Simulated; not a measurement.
# EuFe2P2: which magnetic order is lowest, part 2 of 2

Wanted: the moments of EuFe2P2 and the energy of each order that was tried.

Plane-wave spin-polarised DFT; first run at PBE with U = 6 eV on Eu f; each input names its own settings.

So far, largest site moment (μB): step 2 (run 1 (ferro +++)) 6.88; step 3 (start 2: antiferro q=(0,1/2,0) +−+−−+) 6.87; step 4 (start 3: antiferro q=(0,1/2,0) +−−++−) 6.87; step 5 (start 4: antiferro q=(0,0,1/2) +−+−+−) 6.86.

### Step 6. Run 5 (antiferro q=(0,1/2,0) +−+−+−)

Level of this step: PBE with U = 6 eV on Eu f; plane-wave spin-polarised DFT, collinear, PAW, self-consistent single point; PAW set soft_1.

The cell is doubled to 10 atoms to hold this order.

input.yaml reads:

```yaml
crystal:
  lattice:
    - [-1.8879861626, 1.8879861626, 5.4011464988]
    - [3.7759723252, -3.7759723252, 10.8022929976]
    - [1.8879861626, 1.8879861626, -5.4011464988]
  atoms:
    - { symbol: Eu, position: [0.0, 0.0, 0.0], spin: 7.0 }
    - { symbol: Eu, position: [0.0, 0.5, 0.0], spin: -7.0 }
    - { symbol: Fe, position: [0.75, 0.125, 0.5], spin: 2.8 }
    - { symbol: Fe, position: [0.75, 0.625, 0.5], spin: -2.8 }
    - { symbol: Fe, position: [0.25, 0.375, 0.5], spin: 2.8 }
    - { symbol: Fe, position: [0.25, 0.875, 0.5], spin: -2.8 }
    - { symbol: P, position: [0.65069117, 0.325345585, 0.0] }
    - { symbol: P, position: [0.65069117, 0.825345585, 0.0] }
    - { symbol: P, position: [0.34930883, 0.174654415, 0.0] }
    - { symbol: P, position: [0.34930883, 0.674654415, 0.0] }
magnetization:
  spin_polarized: true
kpoints:
  mp_grid: { grid: [12, 6, 12] }
hamiltonian:
  xc: pbe
  hubbard:
    sites: [{ species: Eu, l: f, u_eff: 6.0 }]
    projectors: ortho-atomic
  pseudopotentials: { kind: paw, paw: { folder: soft_1 } }
scf:
  occupations: { method: fermi_dirac, width: 0.05 }
  lower_state_search: "off"
checkpoint:
  write: ground.run
  compress: false
  write_wavefunctions: false
  write_every: 100000
```

The run is started by

```
$ dft run input.yaml --threads 4 --pin off --max-ram 8192MiB --backend cpu --events-out ev --progress --plain --runs-dir out
```

Numbers of over 12 decimals in the logs are rounded to 6 here.

Log:

```text
[...]
Crystal: 10 atoms, lattice volume = 154.019 Å³
Basis set: ecut = 420 eV, 2999 PW (Γ), FFT grids on a1+a3, a2+2a3, a3
Bands: 86, of which v1, the nominal top of the filled ones, is band 59 counted from 1 (58 counted from 0)
Symmetry: 2 space group operations
[...]
k-points: 242 of 864 (time reversal used)
[...]
Free energy (F): -38486.607392 eV
[...]
Internal energy: -38486.571755 eV  (E = F + TS)
E sigma→0 (E₀):  -38486.589574 eV
Entropy (-TS):   -0.035637 eV (-3.564 meV/atom)
Fermi energy:    14.560751 eV
[...]
Occupation matrices written to <dir>
[key lines of the parts left out:]
SCF converged after 23 iterations
Magnetization: 0.0000 μB (59.0000 up, 59.0000 down)
```

Wall time 3.6 min (4 threads of Arm Neoverse V1, shared host); peak memory 4.2 GiB.

The run ends antiferromagnetic, with moments up to 6.87 μB; some typed moments fell under 0.15 μB, 1.90 meV an atom above the first run in free energy.

### Step 7. Run 6 (antiferro q=(0,0,1/2) +−+−−+)

The cell is doubled to 10 atoms to hold this order.

input.yaml, the sections that differ from step 6:

```yaml
crystal:
  lattice:
    - [-1.8879861626, 1.8879861626, 5.4011464988]
    - [1.8879861626, -1.8879861626, 5.4011464988]
    - [3.7759723252, 3.7759723252, -10.8022929976]
  atoms:
    - { symbol: Eu, position: [0.0, 0.0, 0.0], spin: 7.0 }
    - { symbol: Eu, position: [0.0, 0.0, 0.5], spin: -7.0 }
    - { symbol: Fe, position: [0.75, 0.25, 0.25], spin: 2.8 }
    - { symbol: Fe, position: [0.75, 0.25, 0.75], spin: -2.8 }
    - { symbol: Fe, position: [0.25, 0.75, 0.25], spin: -2.8 }
    - { symbol: Fe, position: [0.25, 0.75, 0.75], spin: 2.8 }
    - { symbol: P, position: [0.65069117, 0.65069117, 0.0] }
    - { symbol: P, position: [0.65069117, 0.65069117, 0.5] }
    - { symbol: P, position: [0.34930883, 0.34930883, 0.0] }
    - { symbol: P, position: [0.34930883, 0.34930883, 0.5] }
kpoints:
  mp_grid: { grid: [12, 12, 6] }
# magnetization, hamiltonian, scf, checkpoint: as in step 6
```

Log:

```text
[...]
Crystal: 10 atoms, lattice volume = 154.019 Å³
Basis set: ecut = 420 eV, 2983 PW (Γ), FFT grids on a1+a2+a3, a2, −a1+a2
Bands: 86, of which v1, the nominal top of the filled ones, is band 59 counted from 1 (58 counted from 0)
Symmetry: 4 space group operations
[...]
k-points: 260 of 864
[...]
Starting moments: Σ|m| = 25.2 μB on 6 of 10 sites
[...]
Free energy (F): -38486.604616 eV
[...]
Internal energy: -38486.568897 eV  (E = F + TS)
E sigma→0 (E₀):  -38486.586757 eV
Entropy (-TS):   -0.035720 eV (-3.572 meV/atom)
Fermi energy:    14.560462 eV
[...]
Occupation matrices written to <dir>
[key lines of the parts left out:]
SCF converged after 24 iterations
Magnetization: 0.0000 μB (59.0000 up, 59.0000 down)
```

It took 2.5 min on 4 threads; peak memory 4.6 GiB; 9.9 min of CPU time.

The run ends antiferromagnetic, with moments up to 6.86 μB; some typed moments fell under 0.15 μB, 2.18 meV an atom above the first run in free energy.

### Step 8. Energies of the orders

Lowest of the starts tried; no proof of the ground state; magnetic atoms are those with over 0.25 μB in the lowest state with moments; «order kept» is no where a typed moment turned over or fell under 0.15 μB. Ranking, by row:

| typed order | final state | order kept | energy over the lowest (meV an atom) | energy (meV a magnetic atom) | largest moment (μB) | net moment (μB a cell) | atoms |
| --- | --- | --- | --- | --- | --- | --- | --- |
| ferro +++ | ferromagnetic | no | 0 | 0 | 6.878 | 6.941 | 5 |
| antiferro q=(0,1/2,0) +-+--+ | antiferromagnetic | no | 1.903 | 9.517 | 6.867 | 0 | 10 |
| antiferro q=(0,1/2,0) +--++- | antiferromagnetic | no | 1.903 | 9.517 | 6.867 | 0 | 10 |
| antiferro q=(0,1/2,0) +-+-+- | antiferromagnetic | no | 1.903 | 9.517 | 6.867 | 0 | 10 |
| antiferro q=(0,0,1/2) +-+-+- | antiferromagnetic | no | 2.181 | 10.9 | 6.861 | 0 | 10 |
| antiferro q=(0,0,1/2) +-+--+ | antiferromagnetic | no | 2.181 | 10.9 | 6.861 | 0 | 10 |

### Step 9. Outcome

```
lowest state found                : ferromagnetic (typed ferro +++)
largest site moment in that state : 6.88 μB
net moment a cell in that state   : 6.94 μB
next state                        : antiferromagnetic, 9.52 meV a magnetic atom higher
```

What this shows: Of the runs that finished, the ferromagnetic state from the start «ferro +++» lies lowest, with moments up to 6.88 μB, 9.5 meV a magnetic atom below the next, an antiferromagnetic state.

To bear in mind: Only free energies at a smearing of 0.05 eV are compared; with states at the Fermi level the differences shift at zero width. Only 3 distinct collinear end states were compared; further patterns, canted and longer-period orders are not in the ranking. The cell is a computed entry of a database, at its computed volume; whether it is the phase that this substance takes at low temperature was not checked, so the results belong to this structure alone. The program's own search for lower states was off in the run that this rests on. The 4f shell is half filled, so it carries no orbital moment to first order.

[Logs and program files are shortened in this print: banners, set-up blocks, solver, clock and traceback lines can be left out without a mark of their own.]

[Logs are printed without paths, hosts, clocks, repeated set-up lines and the standing remarks that a program may print on its own settings, such as how far it seeks lower states.]

[Hosts, paths, dates, database ids (printed as entryN), source tags and the programs' standing remarks are cut or masked in the printed files.]

[Where a cell is said to come from a database of computed structures, the database is the Materials Project.]
